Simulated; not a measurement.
# Charge state +1 of S_Zn in ZnS (F-43m), part 2 of 2

One charge state (+1) of a antisite in ZnS (F-43m), run in a cell of 54 host atoms with 1 Zn taken out and 1 S put in.

Plane-wave PAW DFT, r2SCAN and PBEsol; relaxation and single points of a defect supercell at fixed charge in a uniform background.

So far: Starting point; Geometry, r2SCAN.

### Step 3. Single point

Level of this step: plane-wave PAW DFT, r2SCAN; single point of a charged defect supercell on the structure relaxed with r2SCAN; PAW set soft_1.

The relaxed structure is kept and the sampling changed to a 2×2×2 shifted mesh. This run also reports how far each state near the gap is spread, and the spin density at the nuclei.

The sampling is now a 2×2×2 shifted mesh.

Input file qp1_M1.point/input.yaml:

```yaml
crystal:
  checkpoint: "../qp1_M1.relax.run"
  host: checkpoint
total_charge: 1
basis:
  ecutwfc: 500
  xc_grid: 2
hamiltonian:
  xc: r2scan
  pseudopotentials: { kind: paw, paw: { folder: soft_1 } }
kpoints:
  mp_grid: { grid: [2, 2, 2], shift: [0.5, 0.5, 0.5] }
magnetization:
  spin_polarized: true
  initial_magnetization: 1
  spin_locking: { lock_magnetization: hard }
scf:
  occupations: { method: fermi_dirac, width: 0.01 }
  max_iter: 100
output:
  forces: true
  eigenvalues: true
  charged_corrections:
    epsilon: 6.09
    static_epsilon: 9.21
    defect_position: [0.666667, 0.333333, 0.666667]
  eigenstates: { localisation: true }
  populations: true
  efg: {}
checkpoint:
  read: "../qp1_M1.relax.run"
  write: "../qp1_M1.point.run"
  compress: false
  write_wavefunctions: false
  write_every: 100000
```

Command:

```bash
$ dft run input.yaml --threads 4 --pin off --max-ram 15073MiB --backend cpu --events-out ev --progress --plain --runs-dir out
```

Numbers of over 12 decimals in the logs are rounded to 6 here.

What it wrote:

```text
[...]
crystal.checkpoint: the structure is that of <dir>, a `relax` run, at its step 10: its result, under r2scan at a charge of 1 e; 54 atoms read, 0 with a starting moment; crystal.structure_sha256 for this input is
[...]
Crystal: 54 atoms, lattice volume = 1057.178 Å³
Basis set: ecut = 500 eV, 26813 PW (Γ), exchange–correlation on 180×180×180 points (8 copies of the dense FFT grid, shifted against one another)
Bands: 294, of which v1, the nominal top of the filled ones, is band 240 counted from 1 (239 counted from 0)
Symmetry: 1 space group operations
[...]
k-points: 4 of 8 (time reversal used)
[...]
Stability of the state it starts from, as read at its close in the collinear treatment: not read, because the mixer in use, unlike msr1, does not test its closes by its own steps (another_mixer); its run was given moments
Starting moments: Σ|m| = 1 μB on 54 of 54 sites; this step starts from the density that it was given
[...]
SCF iter  13: F=-111884.899295 eV  HF=-111884.899295 eV  |F-HF|=5.76e-9  |Δ(HF+E_count)|=   2.47e-8  Δρ=6.40e-7 (↑6.40e-7 ↓6.28e-7)  dr2=1.27e-8  dr2_τ=1.41e-10  dr2_m=3.11e-10  M=1.000 μB ∫|m|=1.136 μB  ethr=8.03e-12  ⟨swp⟩=3.0  Hψ=6216  notcnv=0
SCF 1 converged in 13 iterations: F = -111884.899295 eV  dr2 = 1.27e-8
[...]
this state was not tested for a lower state beside it, because the mixer in use, unlike msr1, does not test its closes by its own steps (another_mixer; see scf.mixing.algorithm and scf.lower_state_search)
SCF converged after 13 iterations
Magnetization: 1.0000 μB (240.0000 up, 239.0000 down)
Absolute magnetization: 1.1378 μB (∫|ρ↑−ρ↓|, with the PAW one-centre terms)
[...]
Per-site moments (μB) at R_I (Å): [(8.961223646972537e-5, 0.959496), (0.000520351, 0.962122), (2.9029877381286445e-5, 0.957084), [... 51 left out ...]
Free energy (F): -111884.899295 eV
[...]
Internal energy: -111884.899295 eV  (E = F + TS)
E sigma→0 (E₀):  -111884.899295 eV
Fermi energy:    5.975615 (↑ 6.399412, ↓ 5.975605) eV
[...]
--- Forces (eV/Å), atoms counted from 1 ---
  atom   1  Zn     0.03258788     0.03289512     0.03362436
  atom   2  S     -0.01316870    -0.02631830    -0.01510135
  [... 19 atoms left out ...]
  atom  22  S     -0.02922647    -0.03622633    -0.03486362
  [... 1 atom left out ...]
  atom  24  S      0.11075218    -0.02340665     0.00532612
  atom  25  Zn     0.00932823    -0.00086629     0.04554060
  [... 2 atoms left out ...]
  atom  28  S      0.03989650     0.06273301     0.02769406
  atom  29  Zn    -0.00843332     0.05268206     0.05048516
  [... 10 atoms left out ...]
  atom  40  S      0.00555563    -0.02341463     0.11275389
  atom  41  Zn     0.04745361    -0.00541891     0.05330625
  [... 3 atoms left out ...]
  atom  45  Zn     0.04714568     0.05228635    -0.00379713
  [... 1 atom left out ...]
  atom  47  S     -0.14861130    -0.09096970    -0.14968598
  [... 5 atoms left out ...]
  atom  53  Zn     0.02119411     0.00764049     0.02848687
  [... 1 atom left out ...]
  max |Σ_I F_I| component: 5.54e-4 eV/Å
--- PAW observables at the nuclei: V_zz in 10²¹ V/m², potentials from the cell's mean, atoms counted from 1 ---
  [... 42 lines on atoms farther from the defect left out ...]
  atom  22  S  V_zz =    +6.529415   η = 0.0121   by run symmetry: allowed
            electrostatic potential = -1632.518914 V   contact ρ = 19869.118258 e/Å³   contact ρ_s (e/Å³): all electrons +1.675073, valence +1.568988
  [... 2 lines on atoms farther from the defect left out ...]
  atom  24  S  V_zz =   +16.086331   η = 0.0608   by run symmetry: allowed
[...]
atom  25  Zn V_zz =    +5.542623   η = 0.3349   by run symmetry: allowed
[...]
atom  28  S  V_zz =    +2.715350   η = 0.3248   by run symmetry: allowed
[...]
atom  29  Zn V_zz =    -0.698911   η = 0.6910   by run symmetry: allowed
[...]
atom  40  S  V_zz =   +16.099135   η = 0.0608   by run symmetry: allowed
[...]
atom  41  Zn V_zz =    -0.411607   η = 0.5047   by run symmetry: allowed
[...]
atom  45  Zn V_zz =    -0.696879   η = 0.6617   by run symmetry: allowed
[...]
atom  47  S  V_zz =   -23.139101   η = 0.2638   by run symmetry: allowed
[...]
atom  53  Zn V_zz =    -1.081912   η = 0.6794   by run symmetry: allowed
[...]
--- Charged-cell corrections in eV (Makov–Payne, q = +1.000 e, ε = 6.090 of the electrons, 9.210 with the ions) ---
[...]
E_corr1          = +0.335193  (monopole, q²α_M/2εL)
  F Makov-Payne    = n/a  (the rows are of the electrons' constant alone; dft place-levels tells what screens the charge)
[...]
--- Band table (eV; the first three rows and the last of 8) ---
[...]
[... further k-points left out ...]
--- Löwdin populations: 54 sites ---
  site symbol       q [e]    m [muB]
     0     Zn     10.6699     0.0000
     1      S      7.1122     0.0007
  [... 19 atoms left out ...]
    21      S      6.8880     0.4386
  [... 1 atom left out ...]
    23      S      6.6321     0.0336
    24     Zn     10.6780     0.0006
  [... 2 atoms left out ...]
    27      S      6.9157     0.0175
    28     Zn     10.6684    -0.0006
  [... 10 atoms left out ...]
    39      S      6.6318     0.0335
    40     Zn     10.6671    -0.0010
  [... 3 atoms left out ...]
    44     Zn     10.6684    -0.0006
  [... 1 atom left out ...]
    46      S      5.7249     0.3789
  [... 5 atoms left out ...]
    52     Zn     10.6695     0.0004
  [... 1 atom left out ...]
  spilling = 0.010440 (of n_electrons = 479.000000)
```

Run time: 6.7 min. Hardware: 4 threads of Arm Neoverse V2, shared host; peak memory 8 GiB; 26 min of CPU time.

Under r2SCAN at a 2×2×2 shifted mesh the largest force component on this structure is 0.15 eV/Å, so it isn't at rest in these settings.

States next to the filling edge at the first k-point, on the run's own zero (eigenstates.tsv). The participation number counts the atoms that a state is spread over, of 54; bands count from 0.

| spin | band | energy (eV) | occupation | participation | largest share on | share |
| --- | --- | --- | --- | --- | --- | --- |
| down | 233 | 4.973 | 1.00 | 36.5 | S28 | 0.06 |
| down | 234 | 5.076 | 1.00 | 39.8 | S22 | 0.05 |
| down | 235 | 5.089 | 1.00 | 38.7 | S22 | 0.04 |
| down | 236 | 5.279 | 1.00 | 9.7 | S28 | 0.26 |
| down | 237 | 5.504 | 1.00 | 37.3 | S14 | 0.04 |
| down | 238 | 5.509 | 1.00 | 36.0 | S26 | 0.04 |
| down | 239 | 6.231 | 0.00 | 4.2 | S22 | 0.37 |
| down | 240 | 7.395 | 0.00 | 5.6 | S47 | 0.33 |
| down | 241 | 8.066 | 0.00 | 4.5 | S47 | 0.39 |
| down | 242 | 8.815 | 0.00 | 51.8 | Zn1 | 0.03 |
| down | 243 | 9.522 | 0.00 | 49.0 | Zn43 | 0.03 |
| up | 234 | 5.054 | 1.00 | 41.3 | S42 | 0.04 |
| up | 235 | 5.075 | 1.00 | 38.9 | S30 | 0.04 |
| up | 236 | 5.154 | 1.00 | 13.5 | S28 | 0.21 |
| up | 237 | 5.412 | 1.00 | 7.1 | S22 | 0.27 |
| up | 238 | 5.491 | 1.00 | 37.3 | S8 | 0.04 |
| up | 239 | 5.498 | 1.00 | 36.0 | S26 | 0.04 |
| up | 240 | 7.276 | 0.00 | 5.6 | S47 | 0.33 |
| up | 241 | 7.979 | 0.00 | 4.5 | S47 | 0.39 |
| up | 242 | 8.803 | 0.00 | 51.9 | Zn7 | 0.03 |
| up | 243 | 9.507 | 0.00 | 49.3 | Zn43 | 0.03 |
| up | 244 | 9.641 | 0.00 | 46.8 | Zn9 | 0.04 |

Under r2SCAN at the first k-point of a 2×2×2 shifted mesh, the highest filled state is spin down, spread over 36 of 54 atoms, and the lowest empty one, 0.72 eV above it, is spin down, spread over 4 of 54 atoms.

Valence electrons by atom (Löwdin), nearest atoms first, with the excess over far atoms of the same element, which can also hold differences between inequivalent host sites (the log counts sites from 0):

```csv
atom,distance from the centre (Å),electrons,excess
S47,0.54,5.725,-1.394
S22,2.36,6.888,-0.231
S24,2.39,6.632,-0.487
S40,2.39,6.632,-0.487
S28,2.60,6.916,-0.204
Zn29,3.80,10.668,-0.002
Zn45,3.80,10.668,-0.002
Zn41,3.81,10.667,-0.004
```

The largest moments in the atoms' spheres: S22 0.27, S47 0.24, S24 0.02, S40 0.02, S20 0.02, S4 0.02 μB.

Isotropic hyperfine couplings from the contact spin densities (Fermi contact term with core polarisation, no dipolar part), the largest:

```
atom  isotope  distance from the centre (Å)  contact spin density (e/Å³)  A (MHz)
 S22      33S                          2.36                         1.68     85.3
 S47      33S                          0.54                        0.569     28.9
Zn41     67Zn                          3.81                       -0.244    -10.1
Zn45     67Zn                          3.80                       -0.224     -9.3
Zn29     67Zn                          3.80                       -0.224     -9.3
 S24      33S                          2.39                        0.130      6.6
 S40      33S                          2.39                        0.130      6.6
 S20      33S                          5.85                        0.103      5.3
  S4      33S                          5.85                        0.103      5.2
 S34      33S                          5.84                       0.0716      3.6
```

### Step 4. Single point, PBEsol

PBEsol on the same structure is run to see how far the result rests on the functional, though not on the errors that semilocal functionals share.

Input file qp1_M1.pbesol/input.yaml:

```yaml
crystal:
  checkpoint: "../qp1_M1.relax.run"
  host: checkpoint
total_charge: 1
basis:
  ecutwfc: 420
  xc_grid: 2
hamiltonian:
  xc: pbesol
  pseudopotentials: { kind: paw, paw: { folder: soft_1 }, xc_functional: pbe }
kpoints:
  mp_grid: { grid: [2, 2, 2], shift: [0.5, 0.5, 0.5] }
magnetization:
  spin_polarized: true
  initial_magnetization: 1
  spin_locking: { lock_magnetization: hard }
scf:
  occupations: { method: fermi_dirac, width: 0.01 }
  max_iter: 100
output:
  forces: true
  eigenvalues: true
  charged_corrections:
    epsilon: 6.09
    static_epsilon: 9.21
    defect_position: [0.666667, 0.333333, 0.666667]
checkpoint:
  write: "../qp1_M1.pbesol.run"
  compress: false
  write_wavefunctions: false
  write_every: 100000
```

What it wrote:

```text
[...]
Crystal: 54 atoms, lattice volume = 1057.178 Å³
Basis set: ecut = 420 eV, 20539 PW (Γ), exchange–correlation on 160×160×160 points (8 copies of the dense FFT grid, shifted against one another)
Bands: 294, of which v1, the nominal top of the filled ones, is band 240 counted from 1 (239 counted from 0)
Symmetry: 1 space group operations
[...]
k-points: 4 of 8 (time reversal used)
[...]
Starting moments: Σ|m| = 1 μB on 2 of 54 sites
[...]
SCF iter   1: F=—  HF=-110134.673156 eV  |F-HF|=—  |Δ(HF+E_count)|=         —  Δρ=2.54e-2 (↑2.51e-2 ↓2.54e-2)  dr2=3.09e1  dr2_m=8.72e-2  M=1.000 μB ∫|m|=1.066 μB  β_m=0.30  ethr=3.10e-3  ⟨swp⟩=6.9  Hψ=11175  notcnv=0  defer=224
[...]
atom   2  S     -0.01512585    -0.00865496    -0.01702210
  [... 19 atoms left out ...]
  atom  22  S     -0.04698486    -0.05937857    -0.05263240
  [... 1 atom left out ...]
  atom  24  S      0.16301169     0.01244818     0.00145247
  atom  25  Zn     0.00172890     0.00962187     0.04571467
  [... 2 atoms left out ...]
  atom  28  S      0.00481002     0.17126465    -0.00717108
  atom  29  Zn    -0.04394188     0.07287638     0.06539604
  [... 10 atoms left out ...]
  atom  40  S      0.00147539     0.01264104     0.16489842
  atom  41  Zn     0.07024270    -0.03235848     0.07600946
  [... 3 atoms left out ...]
  atom  45  Zn     0.06212579     0.07250150    -0.03936714
  [... 1 atom left out ...]
  atom  47  S     -0.12048646    -0.21656014    -0.12146699
  [... 5 atoms left out ...]
  atom  53  Zn     0.02330255     0.02343884     0.03044280
  [... 1 atom left out ...]
  max |Σ_I F_I| component: 1.16e-5 eV/Å
[...]
E_corr1          = +0.335193  (monopole, q²α_M/2εL)
[...]
--- Band table (eV; the first three rows and the last of 8) ---
[...]
[... further k-points left out ...]
[key lines of the parts left out:]
SCF converged after 13 iterations
Magnetization: 1.0000 μB (240.0000 up, 239.0000 down)
Free energy (F): -110127.107309 eV
Fermi energy:    5.993419 (↑ 6.438236, ↓ 5.975060) eV
```

The job ended after 3.3 min (4 threads; peak memory 5.9 GiB).

Under PBEsol at a 2×2×2 shifted mesh the largest force component on this structure is 0.22 eV/Å, so it isn't at rest in these settings. Filled and empty levels lie 0.35 eV apart.

The largest moments in the atoms' spheres: S22 0.24, S47 0.23, S24 0.02, S40 0.02, S28 0.02, S20 0.02 μB.

From the caveats of place-levels on the r2SCAN run of this state at a 2×2×2 shifted mesh, each cut to its opening words:

- charge +1 (1 μB): its alignment with the host at atomic sites is doubtful: the mean over the far sites moves by -0.0583 eV from their farther parts to their nearer, more than [...]
- charge +1 (1 μB): flagged: stability check not made

### Step 5. What came out

```
charge                                                                 : +1
total moment                                                           : 1.00 μB, locked in the input
energy gained in the first finished relaxation of this state as set up : 1.50 eV, from the randomly displaced start
largest displacement from the ideal sites (r2SCAN)                     : 0.55 Å
neighbours of S47 (r2SCAN)                                             : S 2.21, S 2.21, S 2.59, S 2.89, Zn 3.44, Zn 3.44, Zn 3.49 Å
correction by place-levels, image charge and alignment (r2SCAN)        : 0.17 eV
move of S47 off its site                                               : 0.55 Å
highest filled state at the first k-point                              : spin down, spread over 36 of 54 atoms
lowest empty state at the first k-point                                : 0.72 eV above it, spin down, spread over 4 of 54 atoms
largest moment in an atom's sphere                                     : 0.27 μB on S22
largest contact hyperfine coupling                                     : 85 MHz (33S, S22)
largest moment in an atom's sphere                                     : 0.24 μB on S22; 1 other comes within a tenth of that
```

What this shows: At charge +1 the cell relaxes by 1.50 eV from its start (a figure that depends in part on that start) in its first finished relaxation; after the last one (r2SCAN) atoms stand up to 0.55 Å from the ideal sites; at the first k-point the highest filled state is spread over 36 of 54 atoms and the lowest empty one lies 0.72 eV above it. place-levels (r2SCAN) holds charge +1 at 1 μB, and puts (+2/+1) at -0.20 eV and (+1/0) at 0.38 eV above the valence top, with a gap of 2.70 eV. The energy fell by 1.502 eV from the randomly displaced start; against the sites as typed, S47 ends farthest off, by 0.55 Å, once the mean shift is taken out. Under r2SCAN at a 2×2×2 shifted mesh the largest force component on this structure is 0.15 eV/Å, so it isn't at rest in these settings. Against a neutral run at the same places, place-levels reads the difference in charge as narrow (0.00 Å where it is widest against the cell, wide from 1.62 Å); the carrier so read can be that of either run. Limits: r2SCAN makes the gap too small and tends to spread out bound carriers; force components of up to 0.15 eV/Å remain in a run at the final settings.

[Logs are printed without paths, hosts, clocks, repeated set-up lines and the standing remarks that a program may print on its own settings, such as how far it seeks lower states.]

[Hosts, paths, dates, database ids (printed as entryN), source tags and the programs' standing remarks are cut or masked in the printed files.]

[A defect's name tells the site on which it was built; relaxed atoms can leave that site.]

[For some hosts the program warned that the k-mesh of the response run may be too coarse for force constants and the static dielectric constant; such warnings are not shown here.]
